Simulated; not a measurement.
# Polarisability and absorbance of two-dimensional PtSe2, part 2 of 2

Aim: how much light one layer of PtSe2 absorbs, and at which energies.

DFT, PBE, plane-wave PAW, default files, scalar-relativistic, independent-particle optical response without local fields.

So far. Step 3 (Ground state and bands): There is a gap, 1.38 eV on the path, so no carriers' term is needed.

## (4) Spectrum

With the density converged, the vertical transitions are summed over the zone.

This step: DFT, PBE, plane-wave PAW, default files, scalar-relativistic, independent-particle optical response without local fields.

File input.yaml:

```yaml
crystal:
  lattice:
    - [3.7469690896, 0.0, 0.0]
    - [-1.8734845448, 3.2449704188, 0.0]
    - [0.0, 0.0, 17.62]
  atoms:
    - { symbol: Pt, position: [0.3333333333, 0.6666666667, 0.5] }
    - { symbol: Se, position: [0.0, 0.0, 0.5742718256] }
    - { symbol: Se, position: [0.6666666667, 0.3333333333, 0.4257281744] }
kpoints:
  mp_grid: { grid: [8, 8, 1] }
scf:
  occupations: { method: fixed }
hamiltonian:
  xc: pbe
  pseudopotentials: { kind: paw }
output:
  optics:
    e_range: [0, 10]
    de: 0.05
    sigma: 0.1
    nscf_kmesh: { grid: [15, 15, 1] }
    bands: { spectra_wanted_up_to: 10 }
```

Run with:

```console
dft run input.yaml --threads 4 --pin off --max-ram 8192MiB --backend cpu --events-out ev --progress --plain --runs-dir out
```

Numbers of over 12 decimals in the logs are rounded to 6 here.

The program printed:

```text
[...]
Crystal: 3 atoms, lattice volume = 214.238 Å³
Basis set: ecut = 420 eV, 4175 PW (Γ)
Bands: 30, of which v1, the nominal top of the filled ones, is band 25 counted from 1 (24 counted from 0)
Symmetry: 12 space group operations
[...]
k-points: 10 of 64
[...]
SCF iter   1: F=—  HF=-23462.361000 eV  |F-HF|=—  |Δ(HF+E_count)|=         —  Δρ=1.66e-3  dr2=6.15e-3  ethr=1.77e-3  ⟨swp⟩=5.0  Hψ=1099  notcnv=0  defer=29
[...]
SCF iter  10: F=-23462.360504 eV  HF=-23462.360504 eV  |F-HF|=1.46e-11  |Δ(HF+E_count)|=  7.28e-12  Δρ=1.51e-8  dr2=5.74e-13  ethr=1.00e-12  ⟨swp⟩=11.5  Hψ=1166  notcnv=0
SCF 1 converged in 10 iterations: F = -23462.360504 eV  dr2 = 5.74e-13
[...]
output.optics: what the bands over the 49 summed would add to eps1, eps2 and the energy-loss function is held between a lower and an upper bound (11 Lanczos steps). eps1, eps2 and their loss function (loss_summed_bands) are given on every row as the summed bands alone make them. Along an axis, on a row where the two bounds hold the loss function to about 1 % of the greater of itself and 0.5 % of |1/eps|, its cell (loss_completed) is given, with the completed eps1 and eps2 that it is formed of (a cell that is left empty reads nan in the table and null in the record). The two bounds hold it so along every axis on all 201 rows up to 10.000 eV. [rest of the remark cut]
SCF converged after 10 iterations
Free energy (F): -23462.360504 eV
[...]
Internal energy: -23462.360504 eV  (E = F + TS)
E sigma→0 (E₀):  -23462.360504 eV
Fermi energy:    -0.652810 eV
[...]
--- Band table (eV; the first three rows and the last of 10) ---
  k-point 0: bands = [... 21 lower, -1.8379, -1.2026, -0.6528, -0.6528, 2.3041, 2.3041, 3.8652, 4.6697, ... 1 higher]
  k-point 1: bands = [... 21 lower, -2.3296, -0.9432, -0.7353, -0.6683, 1.4030, 2.0918, 4.3852, 4.9444, ... 1 higher]
  k-point 2: bands = [... 21 lower, -2.8045, -1.2145, -1.0037, -0.8379, 0.7535, 1.9097, 4.8733, 5.3000, ... 1 higher]
  k-point 9: bands = [... 21 lower, -3.0470, -2.8177, -1.7206, -1.4834, 1.0761, 1.3880, 5.3186, 7.2505, ... 1 higher]
```

Run time: 22 s. Hardware: 4 threads of Arm Neoverse V2, shared host; peak memory 1.1 GiB; 84 s of CPU time.

Read-outs, printed or worked out from the files:

* static polarisability along x: 8.539 Å
* onset (0.5 % absorbance, or the direct gap if higher): 1.555 eV
* strongest absorbance peak: 6.348 eV
* peak absorbance: 20.86 %
* least direct gap on the mesh: 1.555 eV
* bands summed: 49
* spectra valid up to: 14.48 eV
* program's estimate of the k-sum error in Im epsilon: 0.06 %
* electrons in the f-sum: 18.98

The absorbance of the free sheet, E ∥ x or y has structure finer than the step of the table below, so its rows give means over 0.25 eV, whole bins alone (the curve runs from 0 to 10 eV). Peaks (eV: height): 1.850: 20.0, 2.750: 16.2, 3.550: 11.9, 5.150: 7.79, 6.350: 20.9, 9.500: 7.83.

The absorbance of the free sheet, E ∥ x or y by photon energy; means over each step:

photon energy (eV), absorbance of the free sheet, E ∥ x or y (%) and a bar:
```
     1.00        0.0 
     1.25        0.1 
     1.50        6.0 ##########
     1.75       17.5 ############################
     2.00       16.4 ##########################
     2.25       11.5 ##################
     2.50       12.0 ###################
     2.75       15.4 ########################
     3.00       11.6 ##################
     3.25        9.0 ##############
     3.50       10.8 #################
     3.75       10.3 ################
     4.00        7.8 ############
     4.25        6.2 ##########
     4.50        6.1 ##########
     4.75        6.1 ##########
     5.00        6.3 ##########
     5.25        5.7 #########
     5.50        5.9 #########
     5.75       11.3 ##################
     6.00       16.0 #########################
     6.25       18.9 ##############################
     6.50       17.2 ###########################
     6.75       12.0 ###################
     7.00       11.3 ##################
     7.25       10.0 ################
     7.50        5.9 #########
     7.75        5.1 ########
     8.00        5.0 ########
     8.25        4.8 ########
     8.50        4.6 #######
     8.75        4.1 #######
     9.00        4.5 #######
     9.25        5.8 #########
     9.50        7.5 ############
     9.75        6.8 ###########
```

The Im polarisability per area, E ∥ x or y by photon energy; read off at these points:

photon energy (eV), Im polarisability per area, E ∥ x or y (Å) and a bar:
```
    1.250        0.0 
    1.500        6.4 #########
    1.750       20.7 ############################
    1.800       22.0 ##############################
    2.000       15.5 #####################
    2.250        8.9 ############
    2.500        8.6 ############
    2.750       11.1 ###############
    3.000        6.7 #########
    3.250        4.7 ######
    3.500        5.7 ########
    3.750        4.6 ######
    4.000        3.1 ####
    4.250        2.4 ###
    4.500        2.3 ###
    4.750        2.2 ###
    5.000        2.0 ###
    5.250        1.7 ##
    5.500        1.7 ##
    5.750        3.3 #####
    6.000        5.1 #######
    6.250        6.0 ########
    6.350        6.6 #########
    6.500        5.1 #######
    6.750        3.1 ####
    7.000        2.7 ####
    7.250        2.4 ###
    7.500        1.3 ##
    7.750        1.1 #
    8.000        1.0 #
    8.250        0.9 #
    8.500        0.9 #
    8.750        0.8 #
    9.000        0.8 #
    9.250        1.0 #
    9.500        1.4 ##
    9.750        1.2 ##
   10.000        1.3 ##
```

Table of Re polarisability per area, E ∥ x or y by photon energy:

photon energy (eV), Re polarisability per area, E ∥ x or y (Å) and a bar from the least value:
```
     0.00        8.5 ##############
     0.25        8.6 ##############
     0.50        9.0 ###############
     0.75        9.6 ###############
     1.00       10.9 #################
     1.25       13.5 ####################
     1.50       22.0 ##############################
     1.75       14.2 #####################
     2.00       -0.7 ###
     2.25        0.1 ####
     2.50        2.3 #######
     2.75        0.1 ####
     3.00       -3.3 
     3.25       -1.2 ##
     3.50       -0.3 ####
     3.75       -1.8 ##
     4.00       -2.1 #
     4.25       -1.4 ##
     4.50       -0.4 ###
     4.75       -0.2 ####
     5.00        0.7 #####
     5.25       -0.1 ####
     5.50        2.2 #######
     5.75        2.6 #######
     6.00        1.3 #####
     6.25        0.7 #####
     6.50       -2.8 #
     6.75       -2.3 #
     7.00       -1.7 ##
     7.25       -2.9 
     7.50       -2.1 #
     7.75       -1.5 ##
     8.00       -1.2 ##
     8.25       -0.9 ###
     8.50       -0.8 ###
     8.75       -0.6 ###
     9.00       -0.2 ####
     9.25        0.0 ####
     9.50       -0.2 ####
     9.75       -0.2 ####
    10.00        0.0 ####
```

## (5) Static response with local fields

A static field by perturbation theory: the induced potential is included, and the Born charges come with it.

This step: DFT, PBE, plane-wave PAW, default files, scalar-relativistic, static field response by perturbation theory with local fields.

input.yaml, the sections that differ from step 4:

```yaml
crystal:
  lattice:
    - [3.7469690896, 0.0, 0.0]
    - [-1.8734845448, 3.2449704188, 0.0]
    - [0.0, 0.0, 17.62]
  atoms:
    - { symbol: Pt, position: [0.3333333333, 0.6666666667, 0.5] }
    - { symbol: Se, position: [0.0, 0.0, 0.5742718256] }
    - { symbol: Se, position: [0.6666666667, 0.3333333333, 0.4257281744] }
  periodic: [true, true, false]
dielectric: {}
# kpoints, scf, hamiltonian: as in step 4
# output: removed
```

The program printed:

```text
[...]
Warning: crystal.symmetry: narrowed to the stabiliser of the run's FFT grids — unitary ops 12 → 6. A dielectric: run reduces its k-points by its symmetry operations and, unless it solves one direction alone, fills in the field directions that it does not solve by them, which is exact only for operations that map its FFT grids onto themselves: under any other, a row that it fills in would bear another direction's share of the grids' error, or an atom's Born charges a like atom's. Excluded: 6 operations. The run can therefore solve more perturbations, solve them on more k-points, or both, and cost more. [rest of the remark cut]
[...]
Crystal: 3 atoms, lattice volume = 353.027 Å³
Basis set: ecut = 420 eV, 6913 PW (Γ), exchange–correlation on 54×54×400 points (8 copies of the dense FFT grid, shifted against one another)
Bands: 30, of which v1, the nominal top of the filled ones, is band 25 counted from 1 (24 counted from 0)
Symmetry: 12 space group operations
k-points: 21 of 64 (irreducible under 2 space group operations, time reversal used)
[...]
SCF iter   1: F=—  HF=-23462.366844 eV  |F-HF|=—  |Δ(HF+E_count)|=         —  Δρ=1.30e-3  dr2=5.96e-3  ethr=1.77e-3  ⟨swp⟩=6.5  Hψ=2688  notcnv=0  defer=63
[...]
SCF iter   9: F=-23462.360527 eV  HF=-23462.360527 eV  |F-HF|=7.64e-11  |Δ(HF+E_count)|=  5.93e-10  Δρ=5.61e-8  dr2=1.61e-11  ethr=1.00e-12  ⟨swp⟩=19.7  Hψ=3419  notcnv=0
SCF 1 converged in 9 iterations: F = -23462.360527 eV  dr2 = 1.61e-11
[...]
DFPT response loops at Γ: preconditioner auto → none (the input reference at scf.mixing.eps_inf says where Resta's filter doesn't serve); β = 0.50; Broyden in place of MSR1
── the response to a field inside a basis, on 12×12×1 k-points: an SCF that follows is theirs, and a resumed run solves both again ──
Bands: 26, of which v1, the nominal top of the filled ones, is band 25 counted from 1 (24 counted from 0)
k-points: 42 of 144 (irreducible under 2 space group operations, time reversal used)
[...]
Eigensolver: Dense (42 Hₖ)
SCF iter   1: F=—  HF=-23462.342325 eV  |F-HF|=—  |Δ(HF+E_count)|=         —  Δρ=1.13e-4  dr2=1.20e-5  ethr=1.00e-1
[...]
SCF iter   4: F=-23462.342331 eV  HF=-23462.342331 eV  |F-HF|=1.66e-7  |Δ(HF+E_count)|=   3.54e-7  Δρ=4.15e-6  dr2=4.84e-8  ethr=6.28e-9
SCF 1 converged in 4 iterations: F = -23462.342331 eV  dr2 = 4.84e-8
[...]
SCF converged after 9 iterations
Free energy (F): -23462.360527 eV
[...]
Internal energy: -23462.360527 eV  (E = F + TS)
E sigma→0 (E₀):  -23462.360527 eV
Fermi energy:    -5.728706 eV
[...]
--- Band table (eV; the first three rows and the last of 21) ---
  k-point 0: bands = [... 21 lower, -6.9138, -6.2785, -5.7287, -5.7287, -2.7718, -2.7718, -1.2034 (-1.2035°), -0.4544, ... 1 higher]
  k-point 1: bands = [... 21 lower, -7.4055, -6.0191, -5.8112, -5.7442, -3.6729, -2.9841, -0.6740 (-0.6744°), -0.2019, ... 1 higher]
  k-point 2: bands = [... 21 lower, -7.8804, -6.2904, -6.0796, -5.9138, -4.3224, -3.1662, -0.2035 (-0.2036°), 0.2549, ... 1 higher]
  k-point 20: bands = [... 21 lower, -7.8989, -7.5626, -7.0882, -6.1311, -4.1615, -3.5115, 0.3288, 1.1914, ... 1 higher]
  ° read free of the cell's end (the report's vacuum.weakly_bound_levels)
--- Dielectric response (ions clamped): 3 representative field directions + reference, inside a basis on a mesh of 144 k-points (Σ response iterations 15) ---
  ε∞ (high-frequency dielectric tensor):
        4.391981     0.000000     0.000000
        0.000000     4.391981     0.000000
        0.000000     0.000000     1.168372
  α∞ (the layer's polarisability for a field applied outside it; Å, Gaussian; ε∞ is over the cell's 29.035 Å):
        7.837194     0.000000     0.000000
        0.000000     7.837194     0.000000
        0.000000     0.000000     0.389026
  Born effective charges Z* (e; rows j = field, columns β = displacement):
    site 0:
         2.28669    0.00000    0.00000
         0.00000    2.28669    0.00000
        -0.00000    0.00000   -0.01244
    site 1:
        -1.14335   -0.00000    0.00000
        -0.00000   -1.14335   -0.00000
         0.00000   -0.00000    0.00622
    site 2:
        -1.14335   -0.00000    0.00000
         0.00000   -1.14335   -0.00000
         0.00000   -0.00000    0.00622
  Z* charge neutrality: 1.174e-3 e pre-enforcement
  solved inside a basis spanned on kpoints, on 12×12×1 k-points, its susceptibility summed on 14×14×1: ε∞ is read to err by 2.1e-2, Z* by 1.9e-2 e (field_mesh: kpoints solves on kpoints); Z* is corrected for what the basis lacks
```

Run time: 59 s. Hardware: 4 threads; peak memory 1.5 GiB.

This step gave:

```
static polarisability along x : 7.837 Å
```

Polarisability per area with local fields (Å):

```
7.84 0.00 0.00
0.00 7.84 0.00
0.00 0.00 0.39
```

Diagonal elements. Born, by row:

```csv
atom,Z*xx (e),Z*yy (e),Z*zz (e)
Pt1,2.287,2.287,-0.012
Se2,-1.143,-1.143,0.006
Se3,-1.143,-1.143,0.006
```

The principal values of the polarisability per area with local fields are 0.39, 7.84 and 7.84 Å.

## (6) Results

```
gap on the path                                                   : 1.38 eV
least direct gap on the path                                      : 1.52 eV
static polarisability along x                                     : 8.54 Å
onset (0.5 % absorbance, or the direct gap if higher)             : 1.55 eV
strongest absorbance peak                                         : 6.35 eV
peak absorbance                                                   : 20.9 %
static polarisability along x (static response with local fields) : 7.84 Å
```

In words: At this level (PBE, independent particles) the PtSe2 sheet has a static in-plane polarisability of 8.54 Å (7.84 Å with local fields) and absorbs 11.2 % of green light at normal incidence. The gap is indirect (1.38 eV), so absorption without phonons can begin only at the direct gap of 1.52 eV. Lines 0.1 eV wide carry a tail of absorption under the direct gap, past the threshold already at 1.38 eV. In the base run the highest peak of the absorbance is 20.9 % of normally incident light, at 6.35 eV (E ∥ x, up to 10 eV). With local fields and the functional's kernel the static response is 7.84 against 8.54 for independent particles (-8 %). In the base spectrum excitons and phonon-assisted transitions are missing, and so are local fields; PBE gaps are as a rule too small, which pulls the onset down and the polarisability up. In the base run ε includes the program's bounded estimate of what the bands above those summed add. Spin-orbit coupling is left out although heavy atoms are present. In the base run the cell is 17.6 Å high, and the in-plane polarisability is (ε − 1) times that height over 4π; a run in another cell uses its own height.

[Logs are printed without paths, hosts, clocks, repeated set-up lines and the standing remarks that a program may print on its own settings, such as how far it seeks lower states.]

[Hosts, paths, dates, database ids (printed as entryN), source tags and the programs' standing remarks are cut or masked in the printed files.]
